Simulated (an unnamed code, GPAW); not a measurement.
# Cost against accuracy in the optics of SiI2 (model structure), part 2 of 2

Settings are changed, step by step, from a base run on SiI2 (model structure). The cell was made here by substitution or stacking, whether or not such a phase is known. The cell is first relaxed with the unnamed code.

GPAW 26.7.0; DFT, revPBE, plane-wave PAW (GPAW data sets), scalar-relativistic, RPA, optical limit.

So far. Step 3 (Ground state): There is a gap, 1.75 eV on this mesh (points off the mesh can give less), so no carriers' term is needed. Step 6 (Scissors of 2 eV): The static polarisability goes from 4.08 to 2.74 Å and the strongest peak goes from 4.01 to 6.00 eV.

**7. Fewer bands**

Transitions reach only as high as the empty bands summed, and the bands left out also lower the static response.

df.py reads:

```python
from gpaw.response.df import DielectricFunction

df = DielectricFunction('full.gpw', frequencies={'type': 'nonlinear', 'domega0': 0.03, 'omega2': 8},
                        ecut=30,
                        eta=0.1,
                        nbands=24,
                        truncation='2D',
                        txt='df.txt')
for direction in ['x']:
    df.get_polarizability(xc='RPA', direction=direction, filename=f'df_{direction}.csv')
```

The run is started by

```sh
> OMP_NUM_THREADS=1 python df.py
```

Numbers of over 12 decimals in the logs are rounded to 6 here.

What it wrote:

```text
Using integrator: PointIntegrator
NonLinearFrequencyDescriptor(from 0.000 to 23.299 eV, 353 points)
Nonperiodic BCs:  [False False  True]
Using integrator: PointIntegrator
NonLinearFrequencyDescriptor(from 0.000 to 23.299 eV, 353 points)
Nonperiodic BCs:  [False False  True]

Calculating chi0 body with:
    Ground state adapter containing:
    Number of spins: 1
    Number of kpoints: 324
    Number of irreducible kpoints: 37
    Number of completely occupied states: 9
    Number of partially occupied states: 9

    Linear response parametrization:
    q_c: [0.0, 0.0, 0.0]
[...]
Calculating chi0 optical extensions with:
    Ground state adapter containing:
    Number of spins: 1
    Number of kpoints: 324
    Number of irreducible kpoints: 37
    Number of completely occupied states: 9
    Number of partially occupied states: 9

    Linear response parametrization:
    Number of frequency points: 353
    Planewave cutoff: 30.0
    Number of bands: 24
    Number of planewaves: 95
    Broadening (eta): 0.1
Integrating chi0 head and wings.

Symmetries of q_c:
    Direct symmetries (Uq -> q): 6
    Indirect symmetries (TUq -> q): 6
In total 12 allowed symmetries.

37 groups of equivalent kpoints. 88.580247% reduction.

Integral kind: spectral function wings
```

Read-outs, printed or worked out from the files:

- static polarisability along x: 4.044 Å
- strongest absorbance peak: 4.011 eV
- peak absorbance: 17.14 %

The runs together. Table of absorbance of the free sheet by photon energy; read off at these points:

```
photon energy (eV)  base run (%)  fewer bands (%)
              0.00             0                0
              0.50        0.0109           0.0108
              1.00        0.0522           0.0516
              1.50         0.171            0.169
              2.00         0.823            0.804
              2.50          6.27             6.10
              3.00          10.6             10.4
              3.43          15.6             15.6
              3.50          15.3             15.3
              4.00          16.9             17.1
              4.50          11.2             11.2
              5.00          10.6             10.7
              5.22          12.6             13.2
              5.50          6.52             7.11
              6.00          3.33             3.47
              6.50          2.84             2.91
              7.00          2.92                -
              7.50          6.32                -
              8.00          7.51                -
              8.15          8.45                -
              8.50          6.97                -
              9.00          5.69                -
              9.50          5.12                -
             10.00          5.86                -
             10.24          6.73                -
             10.50          6.05                -
             11.00          5.76                -
             11.50          5.25                -
             12.00          4.25                -
             12.50          4.25                -
             13.00          3.42                -
             13.50          3.10                -
             14.00          3.23                -
             14.50          2.76                -
             15.00          2.46                -
             15.50          2.65                -
             16.00          4.24                -
```

The static polarisability goes from 4.08 to 4.04 Å and the strongest peak stays at 4.01 eV.

**8. Broadening, 0.5 eV**

The broadening is typed; it stands in for lifetimes and for the finite mesh, and it sets peak heights.

Changes to df.py since step 7:

```diff
@@ -4,4 +4,4 @@
                         ecut=30,
-                        eta=0.1,
-                        nbands=24,
+                        eta=0.5,
+                        nbands=54,
                         truncation='2D',
```

The run is started by

```sh
> OMP_NUM_THREADS=1 python df.py
```

What it wrote:

```text
Using integrator: PointIntegrator
NonLinearFrequencyDescriptor(from 0.000 to 31.899 eV, 402 points)
Nonperiodic BCs:  [False False  True]
Using integrator: PointIntegrator
NonLinearFrequencyDescriptor(from 0.000 to 31.899 eV, 402 points)
Nonperiodic BCs:  [False False  True]

Calculating chi0 body with:
    Ground state adapter containing:
    Number of spins: 1
    Number of kpoints: 324
    Number of irreducible kpoints: 37
    Number of completely occupied states: 9
    Number of partially occupied states: 9

    Linear response parametrization:
    q_c: [0.0, 0.0, 0.0]
[...]
Calculating chi0 optical extensions with:
    Ground state adapter containing:
    Number of spins: 1
    Number of kpoints: 324
    Number of irreducible kpoints: 37
    Number of completely occupied states: 9
    Number of partially occupied states: 9

    Linear response parametrization:
    Number of frequency points: 402
    Planewave cutoff: 30.0
    Number of bands: 54
    Number of planewaves: 95
    Broadening (eta): 0.5
Integrating chi0 head and wings.

Symmetries of q_c:
    Direct symmetries (Uq -> q): 6
    Indirect symmetries (TUq -> q): 6
In total 12 allowed symmetries.

37 groups of equivalent kpoints. 88.580247% reduction.

Integral kind: spectral function wings
```

Numbers from this step:

* static polarisability along x: 4.004 Å
* strongest absorbance peak: 3.902 eV
* peak absorbance: 12.30 %

The absorbance of the free sheet has structure finer than the step of the table below, so its rows give means over 0.5 eV, whole bins alone (the curve runs from 0 to 16.0 eV). Peaks (eV: height): base run 4.02: 16.9, 5.22: 12.6, 8.15: 8.45; broadening, 0.5 eV 3.89: 12.3, 8.21: 6.85.

The runs together. Absorbance of the free sheet against photon energy; means over each step:

```
photon energy (eV)  base run (%)  broadening, 0.5 eV (%)
               0.5        0.0121                  0.0570
               1.0        0.0551                   0.253
               1.5         0.185                   0.765
               2.0          1.18                    2.18
               2.5          6.16                    5.22
               3.0          11.0                    8.79
               3.5          15.0                    11.5
               4.0          15.6                    12.1
               4.5          11.0                    10.9
               5.0          10.9                    9.69
               5.5          7.37                    7.71
               6.0          3.25                    5.44
               6.5          2.74                    4.51
               7.0          3.16                    4.68
               7.5          6.07                    5.78
               8.0          7.73                    6.69
               8.5          7.38                    6.70
               9.0          5.90                    6.15
               9.5          5.28                    5.77
              10.0          5.93                    5.84
              10.5          6.27                    5.90
              11.0          5.81                    5.60
              11.5          5.11                    5.11
              12.0          4.31                    4.62
              12.5          4.10                    4.23
              13.0          3.47                    3.84
              13.5          3.24                    3.58
              14.0          3.20                    3.39
              14.5          2.72                    3.16
              15.0          2.48                    3.08
              15.5          2.86                    3.35
```

The static polarisability goes from 4.08 to 4.00 Å and the strongest peak goes from 4.01 to 3.90 eV.

**9. Local-field cutoff, 100 eV**

Local fields come from the short-wavelength part of the response; the cutoff sets how many plane waves describe it.

df.py reads:

```python
from gpaw.response.df import DielectricFunction

df = DielectricFunction('full.gpw', frequencies={'type': 'nonlinear', 'domega0': 0.03, 'omega2': 8},
                        ecut=100,
                        eta=0.1,
                        nbands=54,
                        truncation='2D',
                        txt='df.txt')
for direction in ['z']:
    df.get_polarizability(xc='RPA', direction=direction, filename=f'df_{direction}.csv')
```

The run is started by

```sh
> OMP_NUM_THREADS=1 python df.py
```

What it wrote:

```text
Using integrator: PointIntegrator
NonLinearFrequencyDescriptor(from 0.000 to 31.899 eV, 402 points)
Nonperiodic BCs:  [False False  True]
Using integrator: PointIntegrator
NonLinearFrequencyDescriptor(from 0.000 to 31.899 eV, 402 points)
Nonperiodic BCs:  [False False  True]

Calculating chi0 body with:
    Ground state adapter containing:
    Number of spins: 1
    Number of kpoints: 324
    Number of irreducible kpoints: 37
    Number of completely occupied states: 9
    Number of partially occupied states: 9

    Linear response parametrization:
    q_c: [0.0, 0.0, 0.0]
[...]
Calculating chi0 optical extensions with:
    Ground state adapter containing:
    Number of spins: 1
    Number of kpoints: 324
    Number of irreducible kpoints: 37
    Number of completely occupied states: 9
    Number of partially occupied states: 9

    Linear response parametrization:
    Number of frequency points: 402
    Planewave cutoff: 100.0
    Number of bands: 54
    Number of planewaves: 691
    Broadening (eta): 0.1
Integrating chi0 head and wings.

Symmetries of q_c:
    Direct symmetries (Uq -> q): 6
    Indirect symmetries (TUq -> q): 6
In total 12 allowed symmetries.

37 groups of equivalent kpoints. 88.580247% reduction.

Integral kind: spectral function wings
```

The Im polarisability per area has structure finer than the step of the table below, so its rows give means over 0.5 eV, whole bins alone (the curve runs from 0 to 16.0 eV). Peaks (eV: height): base run 7.15: 0.292, 15.63: 1.08; local-field cutoff, 100 eV 7.21: 0.289, 15.73: 1.11.

The runs together. Table of Im polarisability per area by photon energy; means over each step:

```
photon energy (eV)  base run (Å)  local-field cutoff, 100 eV (Å)
               0.5        2.6e-4                          2.5e-4
               1.0        5.4e-4                          5.2e-4
               1.5        9.0e-4                          8.6e-4
               2.0       0.00239                         0.00212
               2.5       0.00474                         0.00415
               3.0       0.00406                         0.00361
               3.5       0.00622                         0.00539
               4.0        0.0156                          0.0135
               4.5        0.0228                          0.0220
               5.0        0.0171                          0.0165
               5.5        0.0266                          0.0261
               6.0        0.0297                          0.0285
               6.5        0.0691                          0.0636
               7.0         0.206                           0.191
               7.5         0.157                           0.163
               8.0         0.167                           0.167
               8.5         0.171                           0.174
               9.0         0.149                           0.150
               9.5         0.150                           0.151
              10.0         0.184                           0.185
              10.5         0.210                           0.209
              11.0         0.249                           0.266
              11.5         0.247                           0.255
              12.0         0.321                           0.321
              12.5         0.433                           0.428
              13.0         0.550                           0.541
              13.5         0.534                           0.525
              14.0         0.469                           0.459
              14.5         0.643                           0.614
              15.0         0.750                           0.716
              15.5         0.908                           0.873
```

**10. Runs side by side**

Missteps, static runs and runs along another axis are left out of this table.

The series side by side:

```
no.                       run  static polarisability along x (Å)
  1  dielectric function, RPA                              4.080
  2          scissors of 2 eV                              2.744
  3               fewer bands                              4.044
  4        broadening, 0.5 eV                              4.004
```

**11. Summary of results**

```yaml
static_polarisability_along_x: 4.08 Å
strongest_absorbance_peak: 4.01 eV
peak_absorbance: 17.0 %
```

The static polarisability moves most in “scissors of 2 eV” (-33 %) and “broadening, 0.5 eV” (-2 %). It changes by under 1 % in “fewer bands”. In the base run the highest peak of the absorbance is 17.0 % of normally incident light, at 4.01 eV (E ∥ x, up to 16 eV). Across the runs of step 10 the static polarisability along x runs from 2.74 Å (scissors of 2 eV) to 4.08 Å (dielectric function, RPA). Excitons and phonon-assisted transitions are missing; revPBE gaps are as a rule too small, which pulls the onset down and the polarisability up. Spin-orbit coupling is left out although heavy atoms are present. The sum runs over mesh points, so small or evenly spaced maxima can still be ripples of the mesh. The curves end at 16 eV, about where the summed bands run out. GPAW gives the polarisability directly, with the Coulomb interaction cut off across the sheet.

[Machine, clock and banner lines and Python warnings are left out of the logs.]

[Logs are printed without paths, hosts, clocks, repeated set-up lines and the standing remarks that a program may print on its own settings, such as how far it seeks lower states.]

[Hosts, paths, dates, database ids (printed as entryN), source tags and the programs' standing remarks are cut or masked in the printed files.]
